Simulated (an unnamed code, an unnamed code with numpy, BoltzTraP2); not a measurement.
# How the level of theory moves the band edges of SiC (Moissanite 3C), part 2 of 2

Aim: how much do the gap and the masses of SiC (Moissanite 3C) depend on the level of theory, and what does each level cost?

unnamed code; DFT PBE, scalar-relativistic, plane waves, PAW (the session's first sound run).

So far, gap on the ground-state mesh (eV): step 2 (the cell as tabulated, PBE) 1.36; step 6 (ground state, PBEsol) 1.24; step 7 (curvature at the band edges, PBEsol) 1.24; step 8 (self-consistent run, r2SCAN) 1.71; step 9 (curvature at the band edges, r2SCAN) 1.71.

## Step 10: Self-consistent run, PBE with spin–orbit coupling

This step: DFT PBE, spin-orbit coupling, plane waves, PAW (unnamed code).

Contents of input.yaml:

```yaml
crystal:
  lattice:
    - [0.0, 2.179, 2.179]
    - [2.179, 0.0, 2.179]
    - [2.179, 2.179, 0.0]
  atoms:
    - { symbol: Si, position: [0.0, 0.0, 0.0] }
    - { symbol: C, position: [0.75, 0.75, 0.75] }
kpoints:
  mp_grid: { grid: [10, 10, 10] }
hamiltonian:
  xc: pbe
  pseudopotentials: { kind: paw_fr }
scf:
  occupations: { method: gaussian, width: 0.01 }
output:
  forces: true
  stress: true
  eigenvalues: true
  populations: true
magnetization:
  noncollinear: true
  spin_orbit: true
```

The run is started by

```sh
$ dft run input.yaml --threads 4 --pin off --max-ram 9216MiB --backend cpu --events-out ev --progress --plain --runs-dir out
```

Numbers of over 12 decimals in the logs are rounded to 6 here.

Output:

```text
[...]
non-collinear run that drives no moment, with spin-orbit: no starting moment large enough to seed its density (crystal.atoms[].spin), no starting occupations that ask for one, no magnetisation constraint and no magnetic field, so the semilocal B_xc is pinned to zero
Crystal: 2 atoms, lattice volume = 20.692 Å³
[...]
k-point 2: bands = [... 4 lower, 9.0329, 9.0329, 9.0453, 9.0454, 15.6773, 15.6773, 17.3719, 17.3719, ... 4 higher]
  k-point 46: bands = [... 4 lower, 4.6841, 4.6866, 4.9007, 4.9163, 14.1631, 14.1652, 17.5353, 17.5369, ... 4 higher]
--- Löwdin populations: 2 sites ---
  site symbol       q [e]
     0     Si      2.9459
     1      C      4.9773
  spilling = 0.009598 (of n_electrons = 8.000000)
[key lines of the parts left out:]
SCF converged after 7 iterations
Magnetization: |M| = 0.0000 μB,  M = (+0.0000, +0.0000, +0.0000) μB
Free energy (F): -887.159614 eV
Fermi energy:    10.161628 eV
P = ⅓ Tr σ = 3.2696 GPa (32.696 kbar)
```

Elapsed: 0.72 s, on 4 threads of Intel Xeon 6975P-C (Granite Rapids), shared host; peak memory 0.42 GiB.

This step gave:

| Item | Value |
| --- | --- |
| free energy | -887.1596 eV |
| pressure | 3.270 GPa |
| energy per atom | -443.5798 eV |
| gap on the ground-state mesh | 1.355 eV |
| direct gap on the ground-state mesh | 4.539 eV |

For the gap on the ground-state mesh, step 4 gave 1.32 eV; this run, with PBE spin-orbit, gives 1.35 eV.

## Step 11: Curvature at the band edges, PBE with spin–orbit coupling

input.yaml, the sections that differ from step 10:

```yaml
scf:
  occupations: { method: gaussian, width: 0.01 }
  n_extra_bands: 16
output:
  eigenvalues: true
  eigenstates:
    kpoints:
      - [0.0, -0.5, -0.5]
      - [0.0, -0.497225611, -0.497225611]
      - [0.002774389, -0.5, -0.497225611]
      - [0.002774389, -0.497225611, -0.5]
      - [0.001961789, -0.498038211, -0.496076421]
      - [-0.001961789, -0.498038211, -0.5]
      - [0.001961789, -0.496076421, -0.498038211]
      - [-0.001961789, -0.5, -0.498038211]
      [... 98 more points cut here ...]
checkpoint:
  read: start.run
  write: ck
  compress: false
  write_wavefunctions: false
  write_every: 100000
# crystal, kpoints, hamiltonian, magnetization: as in step 10
```

Output:

```text
[...]
Crystal: 2 atoms, lattice volume = 20.692 Å³
Basis set: ecut = 420 eV, 411 PW (Γ)
Bands: 24, of which v1, the nominal top of the filled ones, is band 8 counted from 1 (7 counted from 0)
Symmetry: 24 space group operations + 24 with time reversal
[...]
k-points: 47 of 1000 (time reversal used)
[...]
k-point 0: bands = [... 4 lower, 9.4842, 9.4842, 9.4842, 9.4842, 15.6933, 15.6933, 16.7475, 16.7475, ... 12 higher]
  k-point 1: bands = [... 4 lower, 9.3408, 9.3408, 9.3511, 9.3511, 15.9605, 15.9605, 17.0032, 17.0032, ... 12 higher]
  k-point 2: bands = [... 4 lower, 9.0329, 9.0329, 9.0452, 9.0454, 15.6773, 15.6773, 17.3719, 17.3719, ... 12 higher]
  k-point 46: bands = [... 4 lower, 4.6841, 4.6866, 4.9007, 4.9163, 14.1630, 14.1652, 17.5353, 17.5369, ... 12 higher]
[key lines of the parts left out:]
SCF converged after 2 iterations
Magnetization: |M| = 0.0000 μB,  M = (+0.0000, +0.0000, +0.0000) μB
Free energy (F): -887.159617 eV
Fermi energy:    10.161616 eV
```

Elapsed: 1.5 s, on 4 threads; peak memory 0.41 GiB.

This step gave:

| Item | Value |
| --- | --- |
| gap | 1.355 eV |
| valence splittings | 0.0141 eV below the top, at the valence-band maximum |
| split-off energy at Γ | 0.0141 eV |
| least direct gap at the extrema | 4.539 eV |

Principal masses from central differences at 0.008 and 0.03 1/Å; none where several bands meet, where no mass tensor could be fitted or where the gap at the point is too small for a parabola. Band extrema:

```tsv
band	point	k1	k2	k3	valleys in the zone	degeneracy	E - E_VBM (eV)	direct gap there (eV)	m1 (m_e)	m2 (m_e)	m3 (m_e)	DOS mass of one valley (m_e)	conductivity mass (m_e)	non-parabolicity (1/eV)
conduction	X	0	-0.5	-0.5	3	2	1.355	4.539	0.218	0.218	0.631	0.311	0.279	-
valence	Γ	0	0	0	1	4	0	6.209	-	-	-	-	-	-
```

The gap goes from 1.36 eV at the first level to 1.35 eV, with spin–orbit coupling as the only change.

## Step 12: Ground state, r2SCAN with spin–orbit coupling

The same cell under r2SCAN with spin–orbit coupling, with the cutoff that its files recommend.

This step: DFT r2SCAN, spin-orbit coupling, plane waves, PAW (unnamed code).

input.yaml, the sections that differ from step 11:

```yaml
hamiltonian:
  xc: r2scan
  pseudopotentials: { kind: paw_fr }
scf:
  occupations: { method: gaussian, width: 0.01 }
output:
  forces: true
  stress: true
  eigenvalues: true
  populations: true
# crystal, kpoints, magnetization: as in step 11
# checkpoint: removed
```

Output:

```text
[...]
Crystal: 2 atoms, lattice volume = 20.692 Å³
Basis set: ecut = 500 eV, 531 PW (Γ), exchange–correlation on 96×96×96 points (64 copies of the dense FFT grid, shifted against one another)
Bands: 16, of which v1, the nominal top of the filled ones, is band 8 counted from 1 (7 counted from 0)
Symmetry: 24 space group operations + 24 with time reversal
[...]
k-point 2: bands = [... 4 lower, 8.8944, 8.8944, 8.9063, 8.9064, 16.1244, 16.1244, 17.8288, 17.8288, ... 4 higher]
  k-point 46: bands = [... 4 lower, 4.3856, 4.3881, 4.6572, 4.6723, 14.5213, 14.5233, 18.0603, 18.0618, ... 4 higher]
--- Löwdin populations: 2 sites ---
  site symbol       q [e]
     0     Si      2.8985
     1      C      5.0198
  spilling = 0.010218 (of n_electrons = 8.000000)
[key lines of the parts left out:]
SCF converged after 7 iterations
Magnetization: |M| = 0.0000 μB,  M = (+0.0000, +0.0000, +0.0000) μB
Free energy (F): -891.129331 eV
Fermi energy:    10.220603 eV
P = ⅓ Tr σ = -0.2585 GPa (-2.585 kbar)
```

It took 1.5 s on 4 threads; peak memory 0.5 GiB; 5.1 s of CPU time.

Numbers from this step:

```yaml
free_energy: -891.1293 eV
pressure: -0.2585 GPa
energy_per_atom: -445.5647 eV
gap_on_the_ground_state_mesh: 1.710 eV
direct_gap_on_the_ground_state_mesh: 5.040 eV
```

Against step 10 (now r2SCAN spin-orbit and cutoff 500 eV), the gap on the ground-state mesh goes from 1.35 to 1.71 eV and the direct gap on the ground-state mesh goes from 4.54 eV to 5.04 eV. The first move goes the expected way: in the generalised Kohn-Sham scheme the meta-GGA's τ-dependent potential widens gaps.

## Step 13: Curvature at the band edges, r2SCAN with spin–orbit coupling

The geometry of step 11 again, with the functional and the cutoff changed.

input.yaml, the sections that differ from step 12:

```yaml
scf:
  occupations: { method: gaussian, width: 0.01 }
  n_extra_bands: 16
output:
  eigenvalues: true
  eigenstates:
    kpoints:
      - [0.0, -0.5, -0.5]
      - [0.0, -0.497225611, -0.497225611]
      - [0.002774389, -0.5, -0.497225611]
      - [0.002774389, -0.497225611, -0.5]
      - [0.001961789, -0.498038211, -0.496076421]
      - [-0.001961789, -0.498038211, -0.5]
      - [0.001961789, -0.496076421, -0.498038211]
      - [-0.001961789, -0.5, -0.498038211]
      [... 98 more points cut here ...]
checkpoint:
  read: start.run
  write: ck
  compress: false
  write_wavefunctions: false
  write_every: 100000
# crystal, kpoints, hamiltonian, magnetization: as in step 12
```

Output:

```text
[...]
Crystal: 2 atoms, lattice volume = 20.692 Å³
Basis set: ecut = 500 eV, 531 PW (Γ), exchange–correlation on 96×96×96 points (64 copies of the dense FFT grid, shifted against one another)
Bands: 24, of which v1, the nominal top of the filled ones, is band 8 counted from 1 (7 counted from 0)
Symmetry: 24 space group operations + 24 with time reversal
[...]
k-point 0: bands = [... 4 lower, 9.3658, 9.3658, 9.3658, 9.3658, 16.1631, 16.1631, 17.1715, 17.1715, ... 12 higher]
  k-point 1: bands = [... 4 lower, 9.2167, 9.2167, 9.2267, 9.2268, 16.4260, 16.4260, 17.4457, 17.4457, ... 12 higher]
  k-point 2: bands = [... 4 lower, 8.8944, 8.8944, 8.9063, 8.9064, 16.1244, 16.1244, 17.8288, 17.8288, ... 12 higher]
  k-point 46: bands = [... 4 lower, 4.3857, 4.3881, 4.6572, 4.6723, 14.5213, 14.5234, 18.0603, 18.0618, ... 12 higher]
[key lines of the parts left out:]
SCF converged after 2 iterations
Magnetization: |M| = 0.0000 μB,  M = (+0.0000, +0.0000, +0.0000) μB
Free energy (F): -891.129331 eV
Fermi energy:    10.220613 eV
```

It took 2.7 s on 4 threads; peak memory 0.49 GiB.

This step gave:

```
gap                             : 1.710 eV
valence splittings              : 0.0137 eV below the top, at the valence-band maximum
split-off energy at Γ           : 0.0137 eV
least direct gap at the extrema : 5.040 eV
```

Principal masses from central differences at 0.008 and 0.03 1/Å; none where several bands meet, where no mass tensor could be fitted or where the gap at the point is too small for a parabola. Band extrema:

```tsv
band	point	k1	k2	k3	valleys in the zone	degeneracy	E - E_VBM (eV)	direct gap there (eV)	m1 (m_e)	m2 (m_e)	m3 (m_e)	DOS mass of one valley (m_e)	conductivity mass (m_e)	non-parabolicity (1/eV)
conduction	X	0	-0.5	-0.5	3	2	1.71	5.04	0.226	0.226	0.641	0.32	0.288	-
valence	Γ	0	0	0	1	4	0	6.797	-	-	-	-	-	-
```

The gap goes from 1.36 eV at the first level to 1.71 eV.

## Step 14: The levels side by side

This step: a comparison of the levels above (unnamed code with numpy post-processing).

Conductivity masses. Electrons: from the curvature at the edge. Holes: thermal values at 300 K, over all valleys and branches. CPU times add up the ground-state, band and mass runs of each level on shared hosts; where the first level's ground state is a relaxation, they do not compare like with like.

```tsv
level	gap (eV)	VBM	CBM	electron conductivity mass (mₑ)	hole conductivity mass (mₑ)	CPU (s)
PBE, PAW	1.359	Γ	X	0.279	0.579	6
LDA, PAW	1.317	Γ	X	0.286	0.57	5
PBEsol, PAW	1.244	Γ	X	0.278	0.561	5
r2SCAN, PAW	1.714	Γ	X	0.288	0.539	8
PBE, spin-orbit coupling, PAW	1.355	Γ	X	0.279	0.584	19
r2SCAN, spin-orbit coupling, PAW	1.710	Γ	X	0.288	0.562	34
```

## Step 15: Results

```
PBE, PAW                         : gap 1.36 eV, Γ to X, electron conductivity mass 0.279 mₑ
LDA, PAW                         : gap 1.32 eV, Γ to X, electron conductivity mass 0.286 mₑ
PBEsol, PAW                      : gap 1.24 eV, Γ to X, electron conductivity mass 0.278 mₑ
r2SCAN, PAW                      : gap 1.71 eV, Γ to X, electron conductivity mass 0.288 mₑ
PBE, spin-orbit coupling, PAW    : gap 1.35 eV, Γ to X, electron conductivity mass 0.279 mₑ
r2SCAN, spin-orbit coupling, PAW : gap 1.71 eV, Γ to X, electron conductivity mass 0.288 mₑ
```

In words: The electron mass moves less than the gap (0.28 to 0.29 mₑ), so the choice among these levels matters little for it. At the common cell the levels leave pressures from -4.4 to 3.3 GPa; each relaxed on its own would give another gap. Spin–orbit coupling changes the gap by 0.00 eV. Every level here is semilocal, and such functionals tend to give gaps that are too small, so their spread is no measure of the error. All levels share one cell, so the differences come from the level of theory, with the cutoffs and files that go with it.

[Launcher and loader lines and one remark on files are left out of these logs.]

[Logs are printed without paths, hosts, clocks, repeated set-up lines and the standing remarks that a program may print on its own settings, such as how far it seeks lower states.]

[Hosts, paths, dates, database ids (printed as entryN), source tags and the programs' standing remarks are cut or masked in the printed files.]
